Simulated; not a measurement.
## LiH2N (P-42_1m): what size, symmetry and threads cost in G0W0

Wanted: scaling of time and memory of G0W0 for LiH2N (P-42_1m), at one physical accuracy.

Calculated with an electronic-structure code; G0W0 on LDA, plane waves, PAW.

This is a report of a sequence of runs, with most program output left out.

### Step 1. Set-up

The structure is tetragonal, space group P-42_1m (No. 113). The conventional cell has a = 3.550 Å, b = 3.550 Å, c = 4.748 Å, α = 90.00°, β = 90.00°, γ = 90.00°. Nearest to Li lie 4 N at 2.06 Å. Nearest to H lie 1 N at 1.04 Å. Nearest to N lie 2 H at 1.04 Å and 4 Li at 2.06 Å. Farther neighbours and most contacts between anions are not listed.

As a file:

```cif
data_structure
_symmetry_space_group_name_H-M 'P-42_1m'
_symmetry_Int_Tables_number 113
_cell_length_a 3.5496
_cell_length_b 3.5496
_cell_length_c 4.7477
_cell_angle_alpha 90.000
_cell_angle_beta 90.000
_cell_angle_gamma 90.000
_cell_volume 59.82
loop_
_atom_site_label
_atom_site_type_symbol
_atom_site_symmetry_multiplicity
_atom_site_Wyckoff_symbol
_atom_site_fract_x
_atom_site_fract_y
_atom_site_fract_z
_atom_site_occupancy
Li1 Li 2 a 0.50000 0.50000 0.00000 1
H1 H 4 e 0.15732 0.65732 0.63712 1
N1 N 2 c 0.00000 0.50000 0.77851 1
```

The cell is the Materials Project's (PBE, PBE+U or r2SCAN) relaxed one; the ions were relaxed with LDA. The default PAW set here is soft_2. Its files were made with PBE.

### Step 2. 8 atoms (1×1×1 cells), 4×4×2 mesh

Now the one-shot GW correction: screening in the RPA, then the self-energy of the levels asked for.

Contents of input.yaml:

```yaml
crystal:
  lattice:
    - [3.54962964, 0.0, 0.0]
    - [0.0, 3.54962964, 0.0]
    - [0.0, 0.0, 4.74771775]
  atoms:
    - { symbol: Li, position: [0.5, 0.5, 0.0] }
    - { symbol: Li, position: [0.0, 0.0, 0.0] }
    - { symbol: H, position: [0.1573213838, 0.6573213838, 0.6371198359] }
    - { symbol: H, position: [0.3426786162, 0.1573213838, 0.3628801641] }
    - { symbol: H, position: [0.8426786162, 0.3426786162, 0.6371198359] }
    - { symbol: H, position: [0.6573213838, 0.8426786162, 0.3628801641] }
    - { symbol: "N", position: [0.0, 0.5, 0.778509968] }
    - { symbol: "N", position: [0.5, 0.0, 0.221490032] }
kpoints:
  mp_grid: { grid: [4, 4, 2] }
hamiltonian:
  xc: lda
scf:
  occupations: { method: fixed }
gw:
  n_empty_bands: 63
  ecut_chi: 60.0
  qp_bands: [v1, c1]
  qp_kpoints: band_edges
  screening: { model: contour_deformation }
```

Command:

```sh
> dft run input.yaml --threads 16 --pin off --max-ram 36864MiB --backend cpu --events-out ev --progress --plain --runs-dir out
```

Elapsed: 1.4 s, on 16 threads of Arm Neoverse V2, shared host; peak memory 0.56 GiB; 13 s of CPU time.

Numbers from this step:

```yaml
bands_summed: 73
rpa_eps_infinity_on_this_mesh_eigenvalues: 2.792, 2.972, 2.972
plane_waves_in_the_screening_matrix: 65
q_points_in_the_mesh: 32
g0w0_gap_on_the_mesh: 5.360 eV
k_of_the_valence_top: 0, 0, 0
k_of_the_conduction_bottom: 0, 0, 0
starting_gap_on_the_mesh: 3.293 eV
z_at_the_valence_top: 0.7756
z_at_the_conduction_bottom: 0.8298
least_direct_g0w0_gap_on_the_computed_points: 5.360 eV
```

The gap on the mesh goes from 3.29 eV to 5.36 eV, a correction of +2.07 eV. Between the two edge states, bare exchange in place of the xc potential would open the gap by 9.08 eV, and correlation takes back 7.01 eV.

### Step 3. No symmetry, 4×4×2 mesh

Changes to input.yaml since step 2:

```diff
@@ -14,2 +14,3 @@
     - { symbol: "N", position: [0.5, 0.0, 0.221490032] }
+  symmetry: { detect: false }
 kpoints:
```

It took 2.6 s on 16 threads; peak memory 0.68 GiB.

Numbers from this step:

```
bands summed                                 : 73
RPA ε∞ on this mesh (eigenvalues)            : 2.792, 2.972, 2.972
plane waves in the screening matrix          : 65
G0W0 gap on the mesh                         : 5.360 eV
k of the valence top                         : 0, 0, 0
k of the conduction bottom                   : 0, 0, 0
starting gap on the mesh                     : 3.293 eV
least direct G0W0 gap on the computed points : 5.360 eV
```

Against the run with 4×4×2 mesh, 63 empty bands, screening to 60 eV, the gap moves by −0.0003 eV.

### Step 4. 1 thread, 4×4×2 mesh

Changes to input.yaml since step 3:

```diff
@@ -14,3 +14,2 @@
     - { symbol: "N", position: [0.5, 0.0, 0.221490032] }
-  symmetry: { detect: false }
 kpoints:
```

Command:

```sh
> dft run input.yaml --threads 1 --pin off --max-ram 36864MiB --backend cpu --events-out ev --progress --plain --runs-dir out
```

Run time: 8.5 s. Hardware: 1 thread; peak memory 0.28 GiB.

(Unchanged from step 3.)

Against the run with 4×4×2 mesh, 63 empty bands, screening to 60 eV, the gap moves by +0.000 eV.

### Step 5. 2 threads, 4×4×2 mesh

input.yaml is that of step 4.

Command:

```sh
> dft run input.yaml --threads 2 --pin off --max-ram 36864MiB --backend cpu --events-out ev --progress --plain --runs-dir out
```

It took 5 s on 2 threads; peak memory 0.3 GiB; 9.1 s of CPU time.

(Unchanged from step 3.)

Against the run with 4×4×2 mesh, 63 empty bands, screening to 60 eV, the gap moves by +0.000 eV.

### Step 6. 4 threads, 4×4×2 mesh

input.yaml is that of step 5.

Command:

```sh
> dft run input.yaml --threads 4 --pin off --max-ram 36864MiB --backend cpu --events-out ev --progress --plain --runs-dir out
```

It took 2.6 s on 4 threads; peak memory 0.35 GiB.

(Unchanged from step 3.)

Against the run with 4×4×2 mesh, 63 empty bands, screening to 60 eV, the gap moves by +0.000 eV.

### Step 7. 8 threads, 4×4×2 mesh

input.yaml is that of step 6.

Command:

```sh
> dft run input.yaml --threads 8 --pin off --max-ram 36864MiB --backend cpu --events-out ev --progress --plain --runs-dir out
```

Elapsed: 1.7 s, on 8 threads; peak memory 0.45 GiB.

(Unchanged from step 3.)

Against the run with 4×4×2 mesh, 63 empty bands, screening to 60 eV, the gap moves by +0.000 eV.

### Step 8. 16 atoms (2×1×1 cells), 2×4×2 mesh

Contents of input.yaml:

```yaml
crystal:
  lattice:
    - [7.09925928, 0.0, 0.0]
    - [0.0, 3.54962964, 0.0]
    - [0.0, 0.0, 4.74771775]
  atoms:
    - { symbol: Li, position: [0.25, 0.5, 0.0] }
    - { symbol: Li, position: [0.0, 0.0, 0.0] }
    - { symbol: H, position: [0.0786606919, 0.6573213838, 0.6371198359] }
    - { symbol: H, position: [0.1713393081, 0.1573213838, 0.3628801641] }
    - { symbol: H, position: [0.4213393081, 0.3426786162, 0.6371198359] }
    - { symbol: H, position: [0.3286606919, 0.8426786162, 0.3628801641] }
    - { symbol: "N", position: [0.0, 0.5, 0.778509968] }
    - { symbol: "N", position: [0.25, 0.0, 0.221490032] }
    - { symbol: Li, position: [0.75, 0.5, 0.0] }
    - { symbol: Li, position: [0.5, 0.0, 0.0] }
    - { symbol: H, position: [0.5786606919, 0.6573213838, 0.6371198359] }
    - { symbol: H, position: [0.6713393081, 0.1573213838, 0.3628801641] }
    - { symbol: H, position: [0.9213393081, 0.3426786162, 0.6371198359] }
    - { symbol: H, position: [0.8286606919, 0.8426786162, 0.3628801641] }
    - { symbol: "N", position: [0.5, 0.5, 0.778509968] }
    - { symbol: "N", position: [0.75, 0.0, 0.221490032] }
kpoints:
  mp_grid: { grid: [2, 4, 2] }
hamiltonian:
  xc: lda
scf:
  occupations: { method: fixed }
gw:
  n_empty_bands: 126
  ecut_chi: 60.0
  qp_bands: [v1, c1]
  qp_kpoints: band_edges
  screening: { model: contour_deformation }
```

Command:

```sh
> dft run input.yaml --threads 16 --pin off --max-ram 36864MiB --backend cpu --events-out ev --progress --plain --runs-dir out
```

Wall time 4.8 s (16 threads); peak memory 1.6 GiB; 59 s of CPU time.

This step gave:

```yaml
bands_summed: 146
rpa_eps_infinity_on_this_mesh_eigenvalues: 2.792, 2.972, 2.972
plane_waves_in_the_screening_matrix: 129
g0w0_gap_on_the_mesh: 5.361 eV
k_of_the_valence_top: 0, 0, 0
k_of_the_conduction_bottom: 0, 0, 0
starting_gap_on_the_mesh: 3.293 eV
least_direct_g0w0_gap_on_the_computed_points: 5.361 eV
```

The gap on the mesh goes from 3.29 eV to 5.36 eV, a correction of +2.07 eV. Between the two edge states, bare exchange in place of the xc potential would open the gap by 9.08 eV, and correlation takes back 7.01 eV.

### Step 9. 32 atoms (2×2×1 cells), 2×2×2 mesh

Contents of input.yaml:

```yaml
crystal:
  lattice:
    - [7.09925928, 0.0, 0.0]
    - [0.0, 7.09925928, 0.0]
    - [0.0, 0.0, 4.74771775]
  atoms:
    - { symbol: Li, position: [0.25, 0.25, 0.0] }
    - { symbol: Li, position: [0.0, 0.0, 0.0] }
    - { symbol: H, position: [0.0786606919, 0.3286606919, 0.6371198359] }
    - { symbol: H, position: [0.1713393081, 0.0786606919, 0.3628801641] }
    - { symbol: H, position: [0.4213393081, 0.1713393081, 0.6371198359] }
    - { symbol: H, position: [0.3286606919, 0.4213393081, 0.3628801641] }
    - { symbol: "N", position: [0.0, 0.25, 0.778509968] }
    - { symbol: "N", position: [0.25, 0.0, 0.221490032] }
    - { symbol: Li, position: [0.25, 0.75, 0.0] }
    - { symbol: Li, position: [0.0, 0.5, 0.0] }
    - { symbol: H, position: [0.0786606919, 0.8286606919, 0.6371198359] }
    - { symbol: H, position: [0.1713393081, 0.5786606919, 0.3628801641] }
    - { symbol: H, position: [0.4213393081, 0.6713393081, 0.6371198359] }
    - { symbol: H, position: [0.3286606919, 0.9213393081, 0.3628801641] }
    - { symbol: "N", position: [0.0, 0.75, 0.778509968] }
    - { symbol: "N", position: [0.25, 0.5, 0.221490032] }
    - { symbol: Li, position: [0.75, 0.25, 0.0] }
    - { symbol: Li, position: [0.5, 0.0, 0.0] }
    - { symbol: H, position: [0.5786606919, 0.3286606919, 0.6371198359] }
    - { symbol: H, position: [0.6713393081, 0.0786606919, 0.3628801641] }
    - { symbol: H, position: [0.9213393081, 0.1713393081, 0.6371198359] }
    - { symbol: H, position: [0.8286606919, 0.4213393081, 0.3628801641] }
    - { symbol: "N", position: [0.5, 0.25, 0.778509968] }
    - { symbol: "N", position: [0.75, 0.0, 0.221490032] }
    - { symbol: Li, position: [0.75, 0.75, 0.0] }
    - { symbol: Li, position: [0.5, 0.5, 0.0] }
    - { symbol: H, position: [0.5786606919, 0.8286606919, 0.6371198359] }
    - { symbol: H, position: [0.6713393081, 0.5786606919, 0.3628801641] }
    - { symbol: H, position: [0.9213393081, 0.6713393081, 0.6371198359] }
    - { symbol: H, position: [0.8286606919, 0.9213393081, 0.3628801641] }
    - { symbol: "N", position: [0.5, 0.75, 0.778509968] }
    - { symbol: "N", position: [0.75, 0.5, 0.221490032] }
kpoints:
  mp_grid: { grid: [2, 2, 2] }
hamiltonian:
  xc: lda
scf:
  occupations: { method: fixed }
gw:
  n_empty_bands: 252
  ecut_chi: 60.0
  qp_bands: [v1, c1]
  qp_kpoints: band_edges
  screening: { model: contour_deformation }
```

Run time: 9.1 s. Hardware: 16 threads; peak memory 2.2 GiB; 1.9 min of CPU time.

Numbers from this step:

```yaml
bands_summed: 292
rpa_eps_infinity_on_this_mesh_eigenvalues: 2.792, 2.972, 2.972
plane_waves_in_the_screening_matrix: 257
g0w0_gap_on_the_mesh: 5.360 eV
k_of_the_valence_top: 0, 0, 0
k_of_the_conduction_bottom: 0, 0, 0
starting_gap_on_the_mesh: 3.293 eV
least_direct_g0w0_gap_on_the_computed_points: 5.360 eV
```

The gap on the mesh goes from 3.29 eV to 5.36 eV, a correction of +2.07 eV. Between the two edge states, bare exchange in place of the xc potential would open the gap by 9.08 eV, and correlation takes back 7.01 eV.

### Step 10. 64 atoms (2×2×2 cells), 2×2×1 mesh

Contents of input.yaml:

```yaml
crystal:
  lattice:
    - [7.09925928, 0.0, 0.0]
    - [0.0, 7.09925928, 0.0]
    - [0.0, 0.0, 9.4954355]
  atoms:
    - { symbol: Li, position: [0.25, 0.25, 0.0] }
    - { symbol: Li, position: [0.0, 0.0, 0.0] }
    - { symbol: H, position: [0.0786606919, 0.3286606919, 0.3185599179] }
    - { symbol: H, position: [0.1713393081, 0.0786606919, 0.1814400821] }
    - { symbol: H, position: [0.4213393081, 0.1713393081, 0.3185599179] }
    - { symbol: H, position: [0.3286606919, 0.4213393081, 0.1814400821] }
    - { symbol: "N", position: [0.0, 0.25, 0.389254984] }
    - { symbol: "N", position: [0.25, 0.0, 0.110745016] }
    - { symbol: Li, position: [0.25, 0.25, 0.5] }
    - { symbol: Li, position: [0.0, 0.0, 0.5] }
    - { symbol: H, position: [0.0786606919, 0.3286606919, 0.8185599179] }
    - { symbol: H, position: [0.1713393081, 0.0786606919, 0.6814400821] }
    - { symbol: H, position: [0.4213393081, 0.1713393081, 0.8185599179] }
    - { symbol: H, position: [0.3286606919, 0.4213393081, 0.6814400821] }
    - { symbol: "N", position: [0.0, 0.25, 0.889254984] }
    - { symbol: "N", position: [0.25, 0.0, 0.610745016] }
    - { symbol: Li, position: [0.25, 0.75, 0.0] }
    - { symbol: Li, position: [0.0, 0.5, 0.0] }
    - { symbol: H, position: [0.0786606919, 0.8286606919, 0.3185599179] }
    - { symbol: H, position: [0.1713393081, 0.5786606919, 0.1814400821] }
    - { symbol: H, position: [0.4213393081, 0.6713393081, 0.3185599179] }
    - { symbol: H, position: [0.3286606919, 0.9213393081, 0.1814400821] }
    - { symbol: "N", position: [0.0, 0.75, 0.389254984] }
    - { symbol: "N", position: [0.25, 0.5, 0.110745016] }
    - { symbol: Li, position: [0.25, 0.75, 0.5] }
    - { symbol: Li, position: [0.0, 0.5, 0.5] }
    - { symbol: H, position: [0.0786606919, 0.8286606919, 0.8185599179] }
    - { symbol: H, position: [0.1713393081, 0.5786606919, 0.6814400821] }
    - { symbol: H, position: [0.4213393081, 0.6713393081, 0.8185599179] }
    - { symbol: H, position: [0.3286606919, 0.9213393081, 0.6814400821] }
    - { symbol: "N", position: [0.0, 0.75, 0.889254984] }
    - { symbol: "N", position: [0.25, 0.5, 0.610745016] }
    - { symbol: Li, position: [0.75, 0.25, 0.0] }
    - { symbol: Li, position: [0.5, 0.0, 0.0] }
    - { symbol: H, position: [0.5786606919, 0.3286606919, 0.3185599179] }
    - { symbol: H, position: [0.6713393081, 0.0786606919, 0.1814400821] }
    - { symbol: H, position: [0.9213393081, 0.1713393081, 0.3185599179] }
    - { symbol: H, position: [0.8286606919, 0.4213393081, 0.1814400821] }
    - { symbol: "N", position: [0.5, 0.25, 0.389254984] }
    - { symbol: "N", position: [0.75, 0.0, 0.110745016] }
    - { symbol: Li, position: [0.75, 0.25, 0.5] }
    - { symbol: Li, position: [0.5, 0.0, 0.5] }
    - { symbol: H, position: [0.5786606919, 0.3286606919, 0.8185599179] }
    - { symbol: H, position: [0.6713393081, 0.0786606919, 0.6814400821] }
    - { symbol: H, position: [0.9213393081, 0.1713393081, 0.8185599179] }
    - { symbol: H, position: [0.8286606919, 0.4213393081, 0.6814400821] }
    - { symbol: "N", position: [0.5, 0.25, 0.889254984] }
    - { symbol: "N", position: [0.75, 0.0, 0.610745016] }
    - { symbol: Li, position: [0.75, 0.75, 0.0] }
    - { symbol: Li, position: [0.5, 0.5, 0.0] }
    - { symbol: H, position: [0.5786606919, 0.8286606919, 0.3185599179] }
    - { symbol: H, position: [0.6713393081, 0.5786606919, 0.1814400821] }
    - { symbol: H, position: [0.9213393081, 0.6713393081, 0.3185599179] }
    - { symbol: H, position: [0.8286606919, 0.9213393081, 0.1814400821] }
    - { symbol: "N", position: [0.5, 0.75, 0.389254984] }
    - { symbol: "N", position: [0.75, 0.5, 0.110745016] }
    - { symbol: Li, position: [0.75, 0.75, 0.5] }
    - { symbol: Li, position: [0.5, 0.5, 0.5] }
    - { symbol: H, position: [0.5786606919, 0.8286606919, 0.8185599179] }
    - { symbol: H, position: [0.6713393081, 0.5786606919, 0.6814400821] }
    - { symbol: H, position: [0.9213393081, 0.6713393081, 0.8185599179] }
    - { symbol: H, position: [0.8286606919, 0.9213393081, 0.6814400821] }
    - { symbol: "N", position: [0.5, 0.75, 0.889254984] }
    - { symbol: "N", position: [0.75, 0.5, 0.610745016] }
kpoints:
  mp_grid: { grid: [2, 2, 1] }
hamiltonian:
  xc: lda
scf:
  occupations: { method: fixed }
gw:
  n_empty_bands: 504
  ecut_chi: 60.0
  qp_bands: [v1, c1]
  qp_kpoints: band_edges
  screening: { model: contour_deformation }
```

The job ended after 25 s (16 threads; peak memory 3.9 GiB).

Numbers from this step:

```
bands summed                                 : 584
RPA ε∞ on this mesh (eigenvalues)            : 2.792, 2.972, 2.972
plane waves in the screening matrix          : 511
G0W0 gap on the mesh                         : 5.361 eV
k of the valence top                         : 0, 0, 0
k of the conduction bottom                   : 0, 0, 0
starting gap on the mesh                     : 3.293 eV
least direct G0W0 gap on the computed points : 5.361 eV
```

The gap on the mesh goes from 3.29 eV to 5.36 eV, a correction of +2.07 eV. Between the two edge states, bare exchange in place of the xc potential would open the gap by 9.08 eV, and correlation takes back 7.01 eV.

(Continued in part 2 of 3.)

[Paths, hosts, dates, memory and timing lines, banners, echoed tables and standing remarks are left out of the program output.]

[Logs are printed without paths, hosts, clocks, repeated set-up lines and the standing remarks that a program may print on its own settings, such as how far it seeks lower states.]

[Runs of the session that timed out or met a known fault of the program may be left out.]

[Cells called generated may have been cut or substituted from an entry of the Crystallography Open Database or the Materials Project.]

[Hosts, paths, dates, database ids (printed as entryN), source tags and the programs' standing remarks are cut or masked in the printed files.]
